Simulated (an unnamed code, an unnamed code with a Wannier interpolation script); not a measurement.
# K2PtBr6 (Fm-3m): what limits a Wannier interpolation of GW

Aim: vary the Wannier model and the GW settings for K2PtBr6 (Fm-3m) and see what the interpolated bands lose.

Main program and level: unnamed code; maximally localised Wannier functions, LDA, plane waves, PAW; PAW set soft_1.

The database entry behind the starting cell is an old determination (1931), so it need not match the best structure at ambient conditions.

**1. Set-up**

Symmetry: Fm-3m, No. 225, cubic system. Conventional cell: a = 10.350 Å, b = 10.350 Å, c = 10.350 Å, α = 90.00°, β = 90.00°, γ = 90.00°. Nearest to K lie 12 Br at 3.66 Å. Pt has 6 Br at 2.48 Å nearest. Nearest to Br lie 1 Pt at 2.48 Å and 4 K at 3.66 Å. Farther neighbours and most contacts between anions are not listed.

The cell and positions come from the Crystallography Open Database and are kept as given unless a step says otherwise. Spin-orbit coupling is left out unless a step names it.

**2. Wannier model on 4×4×4**

Contents of input.yaml:

```yaml
crystal:
  lattice:
    - [0.0, 5.175, 5.175]
    - [5.175, 0.0, 5.175]
    - [5.175, 5.175, 0.0]
  atoms:
    - { symbol: K, position: [0.25, 0.25, 0.25] }
    - { symbol: K, position: [0.75, 0.75, 0.75] }
    - { symbol: Pt, position: [0.0, 0.0, 0.0] }
    - { symbol: Br, position: [0.76, 0.24, 0.24] }
    - { symbol: Br, position: [0.24, 0.76, 0.24] }
    - { symbol: Br, position: [0.24, 0.76, 0.76] }
    - { symbol: Br, position: [0.76, 0.24, 0.76] }
    - { symbol: Br, position: [0.24, 0.24, 0.76] }
    - { symbol: Br, position: [0.76, 0.76, 0.24] }
kpoints:
  mp_grid: { grid: [2, 2, 2] }
hamiltonian:
  xc: lda
  pseudopotentials: { kind: paw, paw: { folder: soft_1 }, xc_functional: pbe }
scf:
  occupations: { method: fixed }
  n_extra_bands: 147
output:
  wannier:
    kmesh: [4, 4, 4]
    projections: [{ species: Br, l: p, shell: 4 }, { species: Pt, l: d, shell: 5 }]
    minimise: true
    write_hr: true
    seedname: w
    conv_tol: 1.0e-06
    max_iter: 20000
    stability_check: false
    disentanglement:
      window: [-1.08, 10.82]
      frozen_window: [-1.08, 6.96]
      conv_tol: 1.0e-08
```

The run is started by

```sh
> dft run input.yaml --threads 4 --pin off --max-ram 18432MiB --backend cpu --events-out ev --progress --plain --runs-dir out
```

Numbers of over 12 decimals in the logs are rounded to 6 here.

The log of the run:

```text
scf.n_extra_bands = 147 over 39 filled bands (N_el = 78.0): the run solves 186 bands
Engine: dft, aarch64-unknown-linux-gnu
Pseudopotentials: kind: paw
Pseudopotential: K, paw, valence charge 9, recommended cutoff 420 eV (normal), soft_1/K.paw
Pseudopotential: Pt, paw, valence charge 18, recommended cutoff 420 eV (normal), soft_1/Pt.paw
Pseudopotential: Br, paw, valence charge 7, recommended cutoff 420 eV (normal), soft_1/Br.paw
Functional definition: SPW92
  exchange = slater_x
  correlation = pw_c
Crystal: 9 atoms, lattice volume = 277.179 Å³
Basis set: ecut = 420 eV, 5521 PW (Γ)
Bands: 186, of which v1, the nominal top of the filled ones, is band 39 counted from 1 (38 counted from 0)
Symmetry: 48 space group operations
Space group: Fm-3m (ITA 225), of the structure as read, at distance tolerance 6.5e-5 Å
k-points: 3 of 8
Non-local potential: K, projectors of the file, l = 0: 3, l = 1: 2, l = 2: 2
Non-local potential: Pt, projectors of the file, l = 0: 3, l = 1: 2, l = 2: 2, l = 3: 1
Non-local potential: Br, projectors of the file, l = 0: 2, l = 1: 2, l = 2: 2
PAW form: soft (Blöchl's): semilocal exchange-correlation on the pseudo side does not see the compensation charge
PAW frozen core: K, regenerated for the run's functional, and the local potential with it (the file was generated under x = pbe(κ = 0.804, μ = 0.219515), c = pbe(β = 0.066725))
PAW frozen core: Pt, regenerated for the run's functional, and the local potential with it (the file was generated under x = pbe(κ = 0.804, μ = 0.219515), c = pbe(β = 0.066725))
PAW frozen core: Br, regenerated for the run's functional, and the local potential with it (the file was generated under x = pbe(κ = 0.804, μ = 0.219515), c = pbe(β = 0.066725))
PAW one-centre angular grid: K, 110 points (default); XC on 64 Gauss nodes
PAW one-centre angular grid: Pt, 590 points (default); XC on 64 Gauss nodes
PAW one-centre angular grid: Br, 110 points (default); XC on 64 Gauss nodes
Initial density: superposition of atomic densities (chi_scale 0.1, normalization cell, long waves kept (reshape's long-wave potential 0.01 eV rms))
Initial wavefunctions: pseudopotential atomic-orbital guess
Functional: x = slater, c = lda
SCF iter   1: F=—  HF=-31414.548993 eV  |F-HF|=—  |Δ(HF+E_count)|=         —  Δρ=4.59e-2  dr2=8.91e0  ethr=3.10e-3  ⟨swp⟩=4.0  Hψ=1934  notcnv=0  defer=421
preconditioner: auto → Resta (q_TF=auto, 2.209 Å⁻¹)  ε∞=1.5  [insulator: Δε(μ)=1.624 eV  Ē_g=26.823 eV  n_scr=58 (ndim 8)  ℏωp=18.1 eV  f_vac=0.003  ε∞_Penn≈1.5]
SCF iter   2: F=—  HF=-31411.501229 eV  |F-HF|=—  |Δ(HF+E_count)|=    3.05e0  Δρ=2.51e-2  dr2=3.39e0  ethr=3.10e-3  ⟨swp⟩=2.0  Hψ=753  notcnv=0  defer=435
SCF iter   3: F=—  HF=-31411.083134 eV  |F-HF|=—  |Δ(HF+E_count)|=   4.18e-1  Δρ=2.04e-2  dr2=2.21e0  ethr=3.10e-3  ⟨swp⟩=2.0  Hψ=664  notcnv=0  defer=426
SCF iter   4: F=—  HF=-31410.662033 eV  |F-HF|=—  |Δ(HF+E_count)|=   4.21e-1  Δρ=5.05e-3  dr2=5.06e-2  ethr=2.83e-3  ⟨swp⟩=2.0  Hψ=648  notcnv=0  defer=423
SCF iter   5: F=—  HF=-31410.642794 eV  |F-HF|=—  |Δ(HF+E_count)|=   1.92e-2  Δρ=6.02e-4  dr2=1.66e-3  ethr=6.48e-5  ⟨swp⟩=3.0  Hψ=236  notcnv=0  defer=435
SCF iter   6: F=—  HF=-31410.642530 eV  |F-HF|=—  |Δ(HF+E_count)|=   2.64e-4  Δρ=1.78e-4  dr2=8.81e-5  ethr=2.13e-6  ⟨swp⟩=2.0  Hψ=171  notcnv=0  defer=434
SCF iter   7: F=—  HF=-31410.642377 eV  |F-HF|=—  |Δ(HF+E_count)|=   1.53e-4  Δρ=4.77e-5  dr2=7.61e-6  ethr=1.13e-7  ⟨swp⟩=2.0  Hψ=230  notcnv=0  defer=427
SCF iter   8: F=—  HF=-31410.642375 eV  |F-HF|=—  |Δ(HF+E_count)|=   1.36e-6  Δρ=1.10e-5  dr2=3.46e-7  ethr=9.76e-9  ⟨swp⟩=2.0  Hψ=225  notcnv=0  defer=427
SCF iter   9: F=-31410.642375 eV  HF=-31410.642375 eV  |F-HF|=2.24e-9  |Δ(HF+E_count)|=   9.19e-8  Δρ=1.40e-6  dr2=5.35e-9  ethr=1.28e-10  ⟨swp⟩=16.7  Hψ=5125  notcnv=0
SCF 1 converged in 9 iterations: F = -31410.642375 eV  dr2 = 5.35e-9
[...]
NSCF: frozen V_eff on 11 k-points
the Wannier pass solved 11 of the 64 points of its mesh, and has the states at the others by symmetry: states obtained by the crystal's operations at points that were solved too leave a residual of 6.81e-13 eV (read by the count's bands and the next), within 6.67e-6 eV
SCF converged after 9 iterations
Free energy (F): -31410.642375 eV
Harris-Foulkes:  -31410.642375 eV  (|F-HF|=2.24e-9)
Internal energy: -31410.642375 eV  (E = F + TS)
E sigma→0 (E₀):  -31410.642375 eV
Fermi energy:    3.055850 eV
--- Per-component energies (eV) ---
  E_band       = -785.087804
  E_kinetic    = 1892.950858
  E_local      = -6260.583881  (includes V_loc(G=0)·N_el)
  E_nonlocal   = 561.125565
  E_hartree    = 2348.749790
  E_xc         = -1663.702245
  E_vxc        = -1253.576439  (∫ρ·V_xc dr)
  E_paw        = -24051.562435  (= ΣΔE_a)
  E_vpaw       = -422.504091  (= ΣTr[D̂ρ^β])
  E_aug_tail   = 0.001072  (compensation charges beyond the density's cutoff)
  E_ewald      = -4239.839075
  E_core_change = 2.217976  (= ΣΔE_core)
  E_smearing   = -0.000000  (= −TS)
  E_closure    = -0.000000  (closes the sum)
  Σ components = -31410.642375   (vs F -31410.642375, Δ=0.00e0)
--- Band table (eV) ---
  k-point 0: bands = [... 35 lower, 2.5553, 3.0559, 3.0559, 3.0559, 5.2795, 5.2795, 7.1158, 7.2519, ... 143 higher]
  k-point 1: bands = [... 35 lower, 2.4976, 2.5267, 2.5267, 2.6945, 4.9021, 4.9021, 8.6188, 8.9386, ... 143 higher]
  k-point 2: bands = [... 35 lower, 2.3609, 2.8029, 2.8029, 3.0298, 3.9551, 5.2630, 9.1480, 9.3426, ... 143 higher]
Error: <dir> a combination of the trial orbitals is all but absent from every band inside the outer window at ik = 10: its weight there is 5.1e-15 of the largest combination's or less, which the computation cannot tell from zero, so that the projections give no starting gauge (the trial orbitals are those of output.wannier.projections, and ik = 10 is k-point 11 of the .win and .amn files); widen output.wannier.disentanglement.window
```

Run time: 35 s. Hardware: 4 threads of Arm Neoverse V2, shared host; peak memory 1.6 GiB.

Reading the cycles: dr2 is the Hartree energy of the density residual (eV), the measure of convergence; HF is the Harris–Foulkes estimate of the energy, which meets the free energy F at convergence.

The run ended with an error after its SCF cycle had converged; no result of it is taken.

The program's message: “Error: <dir> a combination of the trial orbitals is all but absent from every band inside the outer window at ik = 10: its weight there is 5.1e-15 of the largest combination's or less, which the compu …”

**3. Wannier model on 4×4×4**

Changes to input.yaml since step 2:

```diff
@@ -35,3 +35,3 @@
       window: [-1.08, 10.82]
-      frozen_window: [-1.08, 6.96]
+      frozen_window: [-1.08, 7.06]
       conv_tol: 1.0e-08
```

The log of the run:

```text
scf.n_extra_bands = 147 over 39 filled bands (N_el = 78.0): the run solves 186 bands
Engine: dft, aarch64-unknown-linux-gnu
Pseudopotentials: kind: paw
Pseudopotential: K, paw, valence charge 9, recommended cutoff 420 eV (normal), soft_1/K.paw
Pseudopotential: Pt, paw, valence charge 18, recommended cutoff 420 eV (normal), soft_1/Pt.paw
Pseudopotential: Br, paw, valence charge 7, recommended cutoff 420 eV (normal), soft_1/Br.paw
Functional definition: SPW92
  exchange = slater_x
  correlation = pw_c
Crystal: 9 atoms, lattice volume = 277.179 Å³
Basis set: ecut = 420 eV, 5521 PW (Γ)
Bands: 186, of which v1, the nominal top of the filled ones, is band 39 counted from 1 (38 counted from 0)
Symmetry: 48 space group operations
Space group: Fm-3m (ITA 225), of the structure as read, at distance tolerance 6.5e-5 Å
k-points: 3 of 8
Non-local potential: K, projectors of the file, l = 0: 3, l = 1: 2, l = 2: 2
Non-local potential: Pt, projectors of the file, l = 0: 3, l = 1: 2, l = 2: 2, l = 3: 1
Non-local potential: Br, projectors of the file, l = 0: 2, l = 1: 2, l = 2: 2
PAW form: soft (Blöchl's): semilocal exchange-correlation on the pseudo side does not see the compensation charge
PAW frozen core: K, regenerated for the run's functional, and the local potential with it (the file was generated under x = pbe(κ = 0.804, μ = 0.219515), c = pbe(β = 0.066725))
PAW frozen core: Pt, regenerated for the run's functional, and the local potential with it (the file was generated under x = pbe(κ = 0.804, μ = 0.219515), c = pbe(β = 0.066725))
[...]
NSCF: frozen V_eff on 11 k-points
the Wannier pass solved 11 of the 64 points of its mesh, and has the states at the others by symmetry: states obtained by the crystal's operations at points that were solved too leave a residual of 6.81e-13 eV (read by the count's bands and the next), within 6.67e-6 eV
SCF converged after 9 iterations
Free energy (F): -31410.642375 eV
Harris-Foulkes:  -31410.642375 eV  (|F-HF|=2.24e-9)
Internal energy: -31410.642375 eV  (E = F + TS)
E sigma→0 (E₀):  -31410.642375 eV
Fermi energy:    3.055850 eV
--- Per-component energies (eV) ---
  E_band       = -785.087804
  E_kinetic    = 1892.950858
  E_local      = -6260.583881  (includes V_loc(G=0)·N_el)
  E_nonlocal   = 561.125565
  E_hartree    = 2348.749790
  E_xc         = -1663.702245
  E_vxc        = -1253.576439  (∫ρ·V_xc dr)
  E_paw        = -24051.562435  (= ΣΔE_a)
  E_vpaw       = -422.504091  (= ΣTr[D̂ρ^β])
  E_aug_tail   = 0.001072  (compensation charges beyond the density's cutoff)
  E_ewald      = -4239.839075
  E_core_change = 2.217976  (= ΣΔE_core)
  E_smearing   = -0.000000  (= −TS)
  E_closure    = -0.000000  (closes the sum)
  Σ components = -31410.642375   (vs F -31410.642375, Δ=0.00e0)
--- Band table (eV) ---
  k-point 0: bands = [... 35 lower, 2.5553, 3.0559, 3.0559, 3.0559, 5.2795, 5.2795, 7.1158, 7.2519, ... 143 higher]
  k-point 1: bands = [... 35 lower, 2.4976, 2.5267, 2.5267, 2.6945, 4.9021, 4.9021, 8.6188, 8.9386, ... 143 higher]
  k-point 2: bands = [... 35 lower, 2.3609, 2.8029, 2.8029, 3.0298, 3.9551, 5.2630, 9.1480, 9.3426, ... 143 higher]
Error: <dir> a combination of the trial orbitals is all but absent from every band inside the outer window at ik = 10: its weight there is 5.1e-15 of the largest combination's or less, which the computation cannot tell from zero, so that the projections give no starting gauge (the trial orbitals are those of output.wannier.projections, and ik = 10 is k-point 11 of the .win and .amn files); widen output.wannier.disentanglement.window
```

Elapsed: 34 s, on 4 threads; peak memory 1.6 GiB.

The run ended with an error after its SCF cycle had converged; no result of it is taken.

The program's message: “Error: <dir> a combination of the trial orbitals is all but absent from every band inside the outer window at ik = 10: its weight there is 5.1e-15 of the largest combination's or less, which the compu …”

**4. Wannier model on 4×4×4**

Localised functions give a small Hamiltonian that interpolates between mesh points at no cost.

Changes to input.yaml since step 3:

```diff
@@ -34,4 +34,4 @@
     disentanglement:
-      window: [-1.08, 10.82]
-      frozen_window: [-1.08, 7.06]
+      window: [-2.38, 7.86]
+      frozen_window: [-2.38, 4.86]
       conv_tol: 1.0e-08
```

The log of the run:

```text
[...]
Crystal: 9 atoms, lattice volume = 277.179 Å³
Basis set: ecut = 420 eV, 5521 PW (Γ)
Bands: 186, of which v1, the nominal top of the filled ones, is band 39 counted from 1 (38 counted from 0)
Symmetry: 48 space group operations
[...]
k-points: 3 of 8
[...]
SCF iter   1: F=—  HF=-31414.548993 eV  |F-HF|=—  |Δ(HF+E_count)|=         —  Δρ=4.59e-2  dr2=8.91e0  ethr=3.10e-3  ⟨swp⟩=4.0  Hψ=1934  notcnv=0  defer=421
[...]
SCF iter   9: F=-31410.642375 eV  HF=-31410.642375 eV  |F-HF|=2.24e-9  |Δ(HF+E_count)|=   9.19e-8  Δρ=1.40e-6  dr2=5.35e-9  ethr=1.28e-10  ⟨swp⟩=16.7  Hψ=5125  notcnv=0
SCF 1 converged in 9 iterations: F = -31410.642375 eV  dr2 = 5.35e-9
[...]
NSCF: frozen V_eff on 11 k-points
[...]
SCF converged after 9 iterations
Free energy (F): -31410.642375 eV
[...]
Internal energy: -31410.642375 eV  (E = F + TS)
E sigma→0 (E₀):  -31410.642375 eV
Fermi energy:    3.055850 eV
[...]
--- Band table (eV) ---
  k-point 0: bands = [... 35 lower, 2.5553, 3.0559, 3.0559, 3.0559, 5.2795, 5.2795, 7.1158, 7.2519, ... 143 higher]
  k-point 1: bands = [... 35 lower, 2.4976, 2.5267, 2.5267, 2.6945, 4.9021, 4.9021, 8.6188, 8.9386, ... 143 higher]
  k-point 2: bands = [... 35 lower, 2.3609, 2.8029, 2.8029, 3.0298, 3.9551, 5.2630, 9.1480, 9.3426, ... 143 higher]
Wannier search: line search 1 of at most 20000: gauge-dependent spread (as the search counts it) 0.9089775 Å², largest recent change 7.5e-2 Å² against conv_tol 1.0e-6 Å², 0 stops escaped
```

It took 34 s on 4 threads; peak memory 1.6 GiB; 2.2 min of CPU time.

Numbers from this step:

```yaml
gauge_invariant_spread: 35.72 Å²
diagonal_spread: 5.80e-4 Å²
off_diagonal_spread: 0.8214 Å²
total_spread: 36.54 Å²
least_projectability: 0.8001
localisation_steps: 16
disentanglement_steps: 3
r_m_s_interpolation_error: 4.24e-4 eV
r_m_s_error_near_the_gap: 5.21e-4 eV
```

Near the gap the model misses directly solved bands by 0.5 meV r.m.s. and by 5 meV at most in the window tested. This tests the starting bands, not the corrections carried with them.

Frozen up to 1.80 eV; above it the model need not follow the bands. The electronic bands at the labelled points (eV, zero at the valence-band top):

```tsv
point	band 36	band 37	band 38	band 39	band 40	band 41
Γ	-0.50	0.00	0.00	0.00	2.22	2.22
halfway	-0.47	-0.35	-0.35	-0.01	1.56	2.22
X	-0.69	-0.25	-0.25	-0.03	0.90	2.21
halfway	-0.68	-0.26	-0.26	-0.08	1.00	2.15
U	-0.65	-0.30	-0.29	-0.22	1.23	2.02
jump to K	-0.65	-0.30	-0.29	-0.22	1.23	2.02
halfway	-0.44	-0.41	-0.31	-0.18	1.87	1.96
Γ	-0.50	0.00	0.00	0.00	2.22	2.22
halfway	-0.53	-0.27	-0.27	-0.14	2.01	2.01
L	-0.56	-0.53	-0.53	-0.36	1.85	1.85
halfway	-0.50	-0.44	-0.37	-0.33	1.56	1.89
W	-0.51	-0.34	-0.34	-0.25	1.30	1.93
halfway	-0.60	-0.29	-0.25	-0.13	1.08	2.09
X	-0.69	-0.25	-0.25	-0.03	0.90	2.21
```

The same for Kohn-Sham, solved directly:

```tsv
point	band 36	band 37	band 38	band 39	band 40	band 41
Γ	-0.50	0.00	0.00	0.00	2.22	2.22
X	-0.69	-0.25	-0.25	-0.03	0.90	2.21
U	-0.65	-0.30	-0.29	-0.22	1.23	2.01
K	-0.65	-0.30	-0.29	-0.22	1.23	2.01
Γ	-0.50	0.00	0.00	0.00	2.22	2.22
L	-0.56	-0.53	-0.53	-0.36	1.85	1.85
W	-0.51	-0.34	-0.34	-0.25	1.30	1.93
X	-0.69	-0.25	-0.25	-0.03	0.90	2.21
```

**5. Wannier model on 2×2×2**

Changes to input.yaml since step 4:

```diff
@@ -25,3 +25,3 @@
   wannier:
-    kmesh: [4, 4, 4]
+    kmesh: [2, 2, 2]
     projections: [{ species: Br, l: p, shell: 4 }, { species: Pt, l: d, shell: 5 }]
```

The log of the run:

```text
[...]
Crystal: 9 atoms, lattice volume = 277.179 Å³
Basis set: ecut = 420 eV, 5521 PW (Γ)
Bands: 186, of which v1, the nominal top of the filled ones, is band 39 counted from 1 (38 counted from 0)
Symmetry: 48 space group operations
[...]
k-points: 3 of 8
[...]
SCF iter   1: F=—  HF=-31414.548993 eV  |F-HF|=—  |Δ(HF+E_count)|=         —  Δρ=4.59e-2  dr2=8.91e0  ethr=3.10e-3  ⟨swp⟩=4.0  Hψ=1934  notcnv=0  defer=421
[...]
SCF iter   9: F=-31410.642375 eV  HF=-31410.642375 eV  |F-HF|=2.24e-9  |Δ(HF+E_count)|=   9.19e-8  Δρ=1.40e-6  dr2=5.35e-9  ethr=1.28e-10  ⟨swp⟩=16.7  Hψ=5125  notcnv=0
SCF 1 converged in 9 iterations: F = -31410.642375 eV  dr2 = 5.35e-9
[...]
SCF converged after 9 iterations
Free energy (F): -31410.642375 eV
[...]
Internal energy: -31410.642375 eV  (E = F + TS)
E sigma→0 (E₀):  -31410.642375 eV
Fermi energy:    3.055850 eV
[...]
--- Band table (eV) ---
  k-point 0: bands = [... 35 lower, 2.5553, 3.0559, 3.0559, 3.0559, 5.2795, 5.2795, 7.1158, 7.2519, ... 143 higher]
  k-point 1: bands = [... 35 lower, 2.4976, 2.5267, 2.5267, 2.6945, 4.9021, 4.9021, 8.6188, 8.9386, ... 143 higher]
  k-point 2: bands = [... 35 lower, 2.3609, 2.8029, 2.8029, 3.0298, 3.9551, 5.2630, 9.1480, 9.3426, ... 143 higher]
[...]
```

Wall time 13 s (4 threads); peak memory 1.3 GiB; 46 s of CPU time.

Numbers from this step:

```yaml
gauge_invariant_spread: 32.40 Å²
diagonal_spread: 4.52e-4 Å²
off_diagonal_spread: 1.112 Å²
total_spread: 33.51 Å²
least_projectability: 0.8001
localisation_steps: 10
disentanglement_steps: 3
r_m_s_interpolation_error: 0.008989 eV
r_m_s_error_near_the_gap: 0.01037 eV
```

Near the gap the model misses directly solved bands by 10.4 meV r.m.s. and by 82 meV at most in the window tested. This tests the starting bands, not the corrections carried with them.

Frozen up to 1.80 eV; above it the model need not follow the bands. The electronic bands at the labelled points (eV, zero at the valence-band top; v1 is the highest filled band, c1 the lowest empty one):

```tsv
point	v4	v3	v2	v1	c1	c2
Γ	-0.50	0.00	0.00	0.00	2.22	2.22
halfway	-0.48	-0.32	-0.32	-0.01	1.64	2.22
X	-0.69	-0.25	-0.25	-0.03	0.90	2.21
halfway	-0.69	-0.26	-0.26	-0.08	1.00	2.15
U	-0.66	-0.30	-0.29	-0.21	1.25	2.02
jump to K	-0.66	-0.30	-0.29	-0.21	1.25	2.02
halfway	-0.46	-0.39	-0.28	-0.17	1.89	2.00
Γ	-0.50	0.00	0.00	0.00	2.22	2.22
halfway	-0.54	-0.24	-0.24	-0.14	2.03	2.03
L	-0.56	-0.53	-0.53	-0.36	1.85	1.85
halfway	-0.51	-0.43	-0.36	-0.34	1.58	1.90
W	-0.53	-0.33	-0.33	-0.25	1.31	1.95
halfway	-0.61	-0.29	-0.25	-0.12	1.09	2.10
X	-0.69	-0.25	-0.25	-0.03	0.90	2.21
```

The same for Kohn-Sham, solved directly:

```tsv
point	v4	v3	v2	v1	c1	c2
Γ	-0.50	0.00	0.00	0.00	2.22	2.22
X	-0.69	-0.25	-0.25	-0.03	0.90	2.21
U	-0.65	-0.30	-0.29	-0.22	1.23	2.01
K	-0.65	-0.30	-0.29	-0.22	1.23	2.01
Γ	-0.50	0.00	0.00	0.00	2.22	2.22
L	-0.56	-0.53	-0.53	-0.36	1.85	1.85
W	-0.51	-0.34	-0.34	-0.25	1.30	1.93
X	-0.69	-0.25	-0.25	-0.03	0.90	2.21
```

(Continued in part 2 of 2.)

[Paths, hosts, dates, memory and timing lines, banners, echoed tables and standing remarks are left out of the program output.]

[Logs are printed without paths, hosts, clocks, repeated set-up lines and the standing remarks that a program may print on its own settings, such as how far it seeks lower states.]

[Runs of the session that timed out or met a known fault of the program may be left out.]

[Hosts, paths, dates, database ids (printed as entryN), source tags and the programs' standing remarks are cut or masked in the printed files.]
